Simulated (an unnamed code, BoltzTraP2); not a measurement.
# CdSe (Cadmoselite): deformation potentials from strained cells

What does a small strain do to the gap and valleys of CdSe (Cadmoselite)?

Main program and level: unnamed code; DFT LDA, scalar-relativistic, plane waves, PAW; PAW set soft_1.

The database entry behind the starting cell differs from later determinations by our own check (inner coordinate of an old entry), so it need not match the best structure at ambient conditions.

## (1) Set-up

It takes space group P6_3mc (No. 186, hexagonal). Conventional cell: a = 4.300 Å, b = 4.300 Å, c = 7.020 Å, α = 90.00°, β = 90.00°, γ = 120.00°. Nearest to Cd lie 4 Se at 2.61 to 2.70 Å. Nearest to Se lie 4 Cd at 2.61 to 2.70 Å. Farther neighbours and most contacts between anions are not listed.

## (2) Run at the given cell

The cell keeps its given size, so that the results do not carry the functional's error in volume. The ions relax in it.

The input, input.yaml:

```yaml
crystal:
  lattice:
    - [4.3, 0.0, 0.0]
    - [-2.15, 3.723909, 0.0]
    - [0.0, 0.0, 7.02]
  atoms:
    - { symbol: Cd, position: [0.333333, 0.666667, 0.0] }
    - { symbol: Cd, position: [0.666667, 0.333333, 0.5] }
    - { symbol: Se, position: [0.333333, 0.666667, 0.385] }
    - { symbol: Se, position: [0.666667, 0.333333, 0.885] }
kpoints:
  mp_grid: { grid: [9, 9, 6] }
hamiltonian:
  xc: lda
  pseudopotentials: { kind: paw, paw: { folder: soft_1 }, xc_functional: pbe }
scf:
  occupations: { method: gaussian, width: 0.02 }
output:
  forces: true
  stress: true
  eigenvalues: true
  populations: true
  write_density: true
  write_potential: true
  elf: true
  volumetric_format: npy
relax:
  adjacent_minimum: "off"
  f_tol: 0.001
  max_steps: 60
```

Launch:

```bash
$ dft run input.yaml --threads 4 --pin off --max-ram 9216MiB --backend cpu --events-out ev --progress --plain --runs-dir out
```

Numbers of over 12 decimals in the logs are rounded to 6 here.

Log:

```text
[...]
atoms:
    - { symbol: Cd, position: [0.333333, 0.666667, 0.00465702] }
    - { symbol: Cd, position: [0.666667, 0.333333, 0.504657] }
    - { symbol: Se, position: [0.333333, 0.666667, 0.380343] }
    - { symbol: Se, position: [0.666667, 0.333333, 0.880343] }
--- Löwdin populations: 4 sites ---
  site symbol       q [e]
     0     Cd     18.7928
     1     Cd     18.7928
     2     Se     17.0041
     3     Se     17.0041
  spilling = 0.005641 (of n_electrons = 72.000000)
[key lines of the parts left out:]
SCF converged after 4 iterations
Free energy (F): -27004.574795 eV
Fermi energy:    7.184511 eV
P = ⅓ Tr σ = -1.8971 GPa (-18.971 kbar)
```

Run time: 30 s. Hardware: 4 threads of Arm Neoverse V1, shared host; peak memory 0.51 GiB; 1.8 min of CPU time.

Relaxation path:

```
step  energy less that of the first step (eV)  largest force component (eV/Å)
   1                                   0.0000                          0.2534
   2                                  -0.0173                          0.0174
   3                                  -0.0174                          0.0014
   4                                  -0.0174                          0.0000
```

Forces are held to the 12 operations that the run works with; a distortion that breaks them can't arise in this run.

The atoms that moved most (Å):

```
atom     dx     dy      dz  length
 Se4  0.000  0.000  -0.033   0.033
 Cd1  0.000  0.000   0.033   0.033
 Cd2  0.000  0.000   0.033   0.033
 Se3  0.000  0.000  -0.033   0.033
```

The relaxed structure:

```cif
data_structure
_symmetry_space_group_name_H-M 'P 1'
_symmetry_Int_Tables_number 1
_cell_length_a 4.3000
_cell_length_b 4.3000
_cell_length_c 7.0200
_cell_angle_alpha 90.000
_cell_angle_beta 90.000
_cell_angle_gamma 120.000
_cell_volume 112.41
loop_
_atom_site_label
_atom_site_type_symbol
_atom_site_fract_x
_atom_site_fract_y
_atom_site_fract_z
_atom_site_occupancy
Cd1 Cd 0.33333 0.66667 0.00466 1
Cd2 Cd 0.66667 0.33333 0.50466 1
Se3 Se 0.33333 0.66667 0.38034 1
Se4 Se 0.66667 0.33333 0.88034 1
```

This step gave:

```yaml
free_energy: -27004.5748 eV
pressure: -1.897 GPa
energy_per_atom: -6751.1437 eV
volume_per_atom: 28.10 Å³/atom
vbm_k: 0, 0, 0
cbm_k: 0, 0, 0
gap_on_the_ground_state_mesh: 0.3892 eV
direct_gap_on_the_ground_state_mesh: 0.3892 eV
```

The relaxation ends 4.3 meV an atom lower, with a largest force component of 3.0e-5 eV/Å.

## (3) Effective masses

The curvature is taken from levels at small steps around each extremum, in 13 directions and at two step lengths.

The input, input.yaml:

```yaml
crystal:
  lattice:
    - [4.2999998636, 0.0, 0.0]
    - [-2.1499999318, 3.7239091181, 0.0]
    - [0.0, 0.0, 7.02]
  atoms:
    - { symbol: Cd, position: [0.3333333333, 0.6666666667, 0.0046570186] }
    - { symbol: Cd, position: [0.6666666667, 0.3333333333, 0.5046570186] }
    - { symbol: Se, position: [0.3333333333, 0.6666666667, 0.3803429814] }
    - { symbol: Se, position: [0.6666666667, 0.3333333333, 0.8803429814] }
kpoints:
  mp_grid: { grid: [9, 9, 6] }
hamiltonian:
  xc: lda
  pseudopotentials: { kind: paw, paw: { folder: soft_1 }, xc_functional: pbe }
scf:
  occupations: { method: gaussian, width: 0.01 }
  n_extra_bands: 10
output:
  eigenvalues: true
  eigenstates:
    kpoints:
      - [0.0, 0.0, 0.0]
      - [0.00547493, -0.002737465, 0.0]
      - [0.0, 0.004741428, 0.0]
      - [0.0, 0.0, 0.008938142]
      - [0.00387136, 0.001417016, 0.0]
      - [0.00387136, -0.005288376, 0.0]
      - [0.00387136, -0.00193568, 0.006320221]
      - [0.00387136, -0.00193568, -0.006320221]
      [... 98 more points cut here ...]
checkpoint:
  read: start.run
  write: ck
  compress: false
  write_wavefunctions: false
  write_every: 100000
```

Log:

```text
[...]
Crystal: 4 atoms, lattice volume = 112.410 Å³
Basis set: ecut = 420 eV, 2189 PW (Γ)
Bands: 46, of which v1, the nominal top of the filled ones, is band 36 counted from 1 (35 counted from 0)
Symmetry: 12 space group operations
[...]
k-points: 48 of 486 (time reversal used)
[...]
--- Band table (eV; the first three rows and the last of 48) ---
  k-point 0: bands = [... 32 lower, 6.2132, 6.9341, 6.9895, 6.9895, 7.3788, 8.9833, 12.7230, 12.7230, ... 6 higher]
  k-point 1: bands = [... 32 lower, 6.2609, 6.2609, 6.9325, 6.9325, 8.1113, 9.0272, 12.7452, 12.7632, ... 6 higher]
  k-point 2: bands = [... 32 lower, 6.3940, 6.3940, 6.7809, 6.7809, 8.8332, 9.1289, 12.4423, 12.8957, ... 6 higher]
  k-point 47: bands = [... 32 lower, 4.4969, 4.4969, 5.8421, 5.8421, 10.5717, 10.5717, 12.6128, 12.6128, ... 6 higher]
[key lines of the parts left out:]
SCF converged after 3 iterations
Free energy (F): -27004.574795 eV
Fermi energy:    7.184247 eV
```

It took 19 s on 4 threads; peak memory 0.56 GiB.

This step gave:

```
gap                             : 0.3892 eV
least direct gap at the extrema : 0.3892 eV
```

Principal masses from central differences at 0.008 and 0.03 1/Å; none where several bands meet, where no mass tensor could be fitted or where the gap at the point is too small for a parabola. Band extrema:

```
      band  point  k1  k2  k3  valleys in the zone  degeneracy  E - E_VBM (eV)  direct gap there (eV)  m1 (m_e)  m2 (m_e)  m3 (m_e)  DOS mass of one valley (m_e)  conductivity mass (m_e)  non-parabolicity (1/eV)
conduction      Γ   0   0   0                    1           1          0.3892                 0.3892    0.0409    0.0409    0.0411                         0.041                    0.041                      2.2
   valence      Γ   0   0   0                    1           2               0                 0.3892         -         -         -                             -                        -                        -
```

The refined gap is 0.389 eV, within a few meV of the value on the ground-state mesh.

## (4) Strained cell: uniform, +0.5 %

Uniform scaling of the cell gives the volume potentials and the stiffness against it.

The cell differs from the one that the last finished run ended in (a 4.300 → 4.321 Å, b 4.300 → 4.321 Å, c 7.020 → 7.055 Å).

The input, input.yaml:

```yaml
crystal:
  lattice:
    - [4.3214998629, 0.0, 0.0]
    - [-2.1607499315, 3.7425286637, 0.0]
    - [0.0, 0.0, 7.0551]
  atoms:
    - { symbol: Cd, position: [0.3333333333, 0.6666666667, 0.0046570186] }
    - { symbol: Cd, position: [0.6666666667, 0.3333333333, 0.5046570186] }
    - { symbol: Se, position: [0.3333333333, 0.6666666667, 0.3803429814] }
    - { symbol: Se, position: [0.6666666667, 0.3333333333, 0.8803429814] }
kpoints:
  mp_grid: { grid: [9, 9, 4] }
hamiltonian:
  xc: lda
  pseudopotentials: { kind: paw, paw: { folder: soft_1 }, xc_functional: pbe }
scf:
  occupations: { method: gaussian, width: 0.01 }
  n_extra_bands: 8
output:
  forces: true
  stress: true
  eigenvalues: true
  eigenstates: { kpoints: [[0.0, 0.0, 0.0], [0.0, 0.0, 0.0]] }
  write_potential: true
  volumetric_format: npy
relax:
  adjacent_minimum: "off"
  f_tol: 0.002
  max_steps: 30
```

Log:

```text
[...]
Crystal: 4 atoms, lattice volume = 114.105 Å³
Basis set: ecut = 420 eV, 2249 PW (Γ)
Bands: 44, of which v1, the nominal top of the filled ones, is band 36 counted from 1 (35 counted from 0)
Symmetry: 12 space group operations
[...]
k-points: 36 of 324 (time reversal used)
[...]
--- Relaxed structure (2 steps of the walk, 2 accepted, 0 SCFs on fresh bases) ---
  F+E_penalty+E_count = -27004.55042254 eV   max|allowed force component| = 1.411e-3 eV/Å
  atoms:
    - { symbol: Cd, position: [0.333333, 0.666667, 0.00465702] }
    - { symbol: Cd, position: [0.666667, 0.333333, 0.504657] }
    - { symbol: Se, position: [0.333333, 0.666667, 0.3803429814] }
    - { symbol: Se, position: [0.666667, 0.333333, 0.880343] }
[key lines of the parts left out:]
SCF converged after 4 iterations
Free energy (F): -27004.550423 eV
Fermi energy:    6.956486 eV
P = ⅓ Tr σ = -2.5996 GPa (-25.996 kbar)
```

Run time: 13 s. Hardware: 4 threads; peak memory 0.47 GiB; 48 s of CPU time.

Hardly anything moved in the relaxation; the energy changed by under 0.2 meV an atom.

From the run's Fermi level; bands 1 to 36 are filled. Levels at the listed points:

```
k1  k2  k3  band 34 (eV)  band 35 (eV)  band 36 (eV)  band 37 (eV)  band 38 (eV)  band 39 (eV)
 0   0   0       -0.2319       -0.1788       -0.1788        0.1786         1.799         5.553
 0   0   0       -0.2319       -0.1788       -0.1788        0.1786         1.799         5.553
```

The pressure is -2.60 GPa.

## (5) Strained cell: uniform, -0.5 %

The same strain reversed: the difference of the two runs gives the linear term.

The cell differs from the one that the last finished run ended in (a 4.321 → 4.278 Å, b 4.321 → 4.278 Å, c 7.055 → 6.985 Å).

Edit input.yaml of step 4 so:

```diff
@@ -2,5 +2,5 @@
   lattice:
-    - [4.3214998629, 0.0, 0.0]
-    - [-2.1607499315, 3.7425286637, 0.0]
-    - [0.0, 0.0, 7.0551]
+    - [4.2784998643, 0.0, 0.0]
+    - [-2.1392499321, 3.7052895725, 0.0]
+    - [0.0, 0.0, 6.9849]
   atoms:
```

Log:

```text
[...]
Crystal: 4 atoms, lattice volume = 110.732 Å³
Basis set: ecut = 420 eV, 2177 PW (Γ)
Bands: 44, of which v1, the nominal top of the filled ones, is band 36 counted from 1 (35 counted from 0)
Symmetry: 12 space group operations
[...]
k-points: 36 of 324 (time reversal used)
[...]
--- Relaxed structure (2 steps of the walk, 2 accepted, 0 SCFs on fresh bases) ---
  F+E_penalty+E_count = -27004.59023633 eV   max|allowed force component| = 1.755e-3 eV/Å
  atoms:
    - { symbol: Cd, position: [0.333333, 0.666667, 0.0046570186] }
    - { symbol: Cd, position: [0.666667, 0.333333, 0.504657] }
    - { symbol: Se, position: [0.333333, 0.666667, 0.3803429814] }
    - { symbol: Se, position: [0.666667, 0.333333, 0.880343] }
[key lines of the parts left out:]
SCF converged after 4 iterations
Free energy (F): -27004.590236 eV
Fermi energy:    7.417208 eV
P = ⅓ Tr σ = -1.1403 GPa (-11.403 kbar)
```

Elapsed: 12 s, on 4 threads; peak memory 0.46 GiB.

No atom moved by 0.005 Å in the relaxation.

From the run's Fermi level; bands 1 to 36 are filled. Levels at the listed points:

```
k1  k2  k3  band 34 (eV)  band 35 (eV)  band 36 (eV)  band 37 (eV)  band 38 (eV)  band 39 (eV)
 0   0   0       -0.2678       -0.2107       -0.2107        0.2105         1.798         5.523
 0   0   0       -0.2678       -0.2107       -0.2107        0.2105         1.798         5.523
```

The pressure is -1.14 GPa.

## (6) Strained cell: along x, +0.5 %

A stretch along x gives the potentials and stresses for that axis.

The cell differs from the one that the last finished run ended in (a 4.278 → 4.321 Å, b 4.278 → 4.305 Å, c 6.985 → 7.020 Å).

Edit input.yaml of step 5 so:

```diff
@@ -2,5 +2,5 @@
   lattice:
-    - [4.2784998643, 0.0, 0.0]
-    - [-2.1392499321, 3.7052895725, 0.0]
-    - [0.0, 0.0, 6.9849]
+    - [4.3214998629, 0.0, 0.0]
+    - [-2.1607499315, 3.7239091181, 0.0]
+    - [0.0, 0.0, 7.02]
   atoms:
```

Log:

```text
[...]
Crystal: 4 atoms, lattice volume = 112.972 Å³
Basis set: ecut = 420 eV, 2209 PW (Γ)
Bands: 44, of which v1, the nominal top of the filled ones, is band 36 counted from 1 (35 counted from 0)
Symmetry: 4 space group operations
[...]
k-points: 75 of 324 (time reversal used)
[...]
--- Relaxed structure (3 steps of the walk, 3 accepted, 0 SCFs on fresh bases) ---
  F+E_penalty+E_count = -27004.56694583 eV   max|allowed force component| = 3.069e-4 eV/Å
  atoms:
    - { symbol: Cd, position: [0.333483, 0.666967, 0.00440395] }
    - { symbol: Cd, position: [0.666517, 0.333033, 0.504404] }
    - { symbol: Se, position: [0.332513, 0.665026, 0.380596] }
    - { symbol: Se, position: [0.667487, 0.334974, 0.880596] }
[key lines of the parts left out:]
SCF converged after 4 iterations
Free energy (F): -27004.566946 eV
Fermi energy:    7.110730 eV
P = ⅓ Tr σ = -2.1375 GPa (-21.375 kbar)
```

Elapsed: 34 s, on 4 threads; peak memory 0.58 GiB.

Relaxation path:

```
step  energy less that of the first step (eV)  largest force component (eV/Å)
   1                                   0.0000                          0.0282
   2                                  -0.0002                          0.0032
   3                                  -0.0002                          0.0003
```

Forces are held to the 4 operations that the run works with; a distortion that breaks them can't arise in this run.

The relaxed structure:

```
Cd Se
1.0
     4.32150    0.00000    0.00000
    -2.16075    3.72391    0.00000
     0.00000    0.00000    7.02000
Cd Se
2 2
Cartesian
  0.0000 2.4837 0.0309
  2.1607 1.2402 3.5409
  0.0000 2.4765 2.6718
  2.1607 1.2474 6.1818
```

From the run's Fermi level; bands 1 to 36 are filled. Levels at the listed points:

```
k1  k2  k3  band 34 (eV)  band 35 (eV)  band 36 (eV)  band 37 (eV)  band 38 (eV)  band 39 (eV)
 0   0   0         -0.24       -0.2043        -0.187         0.187         1.779         5.509
 0   0   0         -0.24       -0.2043        -0.187         0.187         1.779         5.509
```

## (7) Strained cell: along x, -0.5 %

The same strain reversed: the difference of the two runs gives the linear term.

The cell differs from the one that the last finished run ended in (a 4.321 → 4.278 Å, b 4.305 → 4.295 Å, γ 120.1 → 119.9°).

Edit input.yaml of step 6 so:

```diff
@@ -2,4 +2,4 @@
   lattice:
-    - [4.3214998629, 0.0, 0.0]
-    - [-2.1607499315, 3.7239091181, 0.0]
+    - [4.2784998643, 0.0, 0.0]
+    - [-2.1392499321, 3.7239091181, 0.0]
     - [0.0, 0.0, 7.02]
```

Log:

```text
[...]
Crystal: 4 atoms, lattice volume = 111.848 Å³
Basis set: ecut = 420 eV, 2181 PW (Γ)
Bands: 44, of which v1, the nominal top of the filled ones, is band 36 counted from 1 (35 counted from 0)
Symmetry: 4 space group operations
[...]
k-points: 75 of 324 (time reversal used)
[...]
--- Relaxed structure (3 steps of the walk, 3 accepted, 0 SCFs on fresh bases) ---
  F+E_penalty+E_count = -27004.58030084 eV   max|allowed force component| = 3.031e-4 eV/Å
  atoms:
    - { symbol: Cd, position: [0.333186, 0.666372, 0.00492198] }
    - { symbol: Cd, position: [0.666814, 0.333628, 0.504922] }
    - { symbol: Se, position: [0.334167, 0.668334, 0.380078] }
    - { symbol: Se, position: [0.665833, 0.331666, 0.880078] }
[key lines of the parts left out:]
SCF converged after 4 iterations
Free energy (F): -27004.580301 eV
Fermi energy:    7.267145 eV
P = ⅓ Tr σ = -1.6540 GPa (-16.540 kbar)
```

Wall time 33 s (4 threads); peak memory 0.57 GiB; 2 min of CPU time.

The steps of the relaxation:

```
step  energy less that of the first step (eV)  largest force component (eV/Å)
   1                                   0.0000                          0.0298
   2                                  -0.0002                          0.0030
   3                                  -0.0002                          0.0003
```

Forces are held to the 4 operations that the run works with; a distortion that breaks them can't arise in this run.

The relaxed structure:

```xyz
4
Lattice="4.2785 0.0000 0.0000 -2.1392 3.7239 0.0000 0.0000 0.0000 7.0200" Properties=species:S:1:pos:R:3 pbc="T T T"
Cd    0.0000    2.4815    0.0346
Cd    2.1392    1.2424    3.5446
Se    0.0000    2.4888    2.6681
Se    2.1392    1.2351    6.1781
```

From the run's Fermi level; bands 1 to 36 are filled. Levels at the listed points:

```
k1  k2  k3  band 34 (eV)  band 35 (eV)  band 36 (eV)  band 37 (eV)  band 38 (eV)  band 39 (eV)
 0   0   0       -0.2682       -0.2112       -0.1932        0.1932         1.811         5.517
 0   0   0       -0.2682       -0.2112       -0.1932        0.1932         1.811         5.517
```

(Part 1 of 2 ends here.)

[Launcher and loader lines and one remark on files are left out of these logs.]

[Logs are printed without paths, hosts, clocks, repeated set-up lines and the standing remarks that a program may print on its own settings, such as how far it seeks lower states.]

[Hosts, paths, dates, database ids (printed as entryN), source tags and the programs' standing remarks are cut or masked in the printed files.]
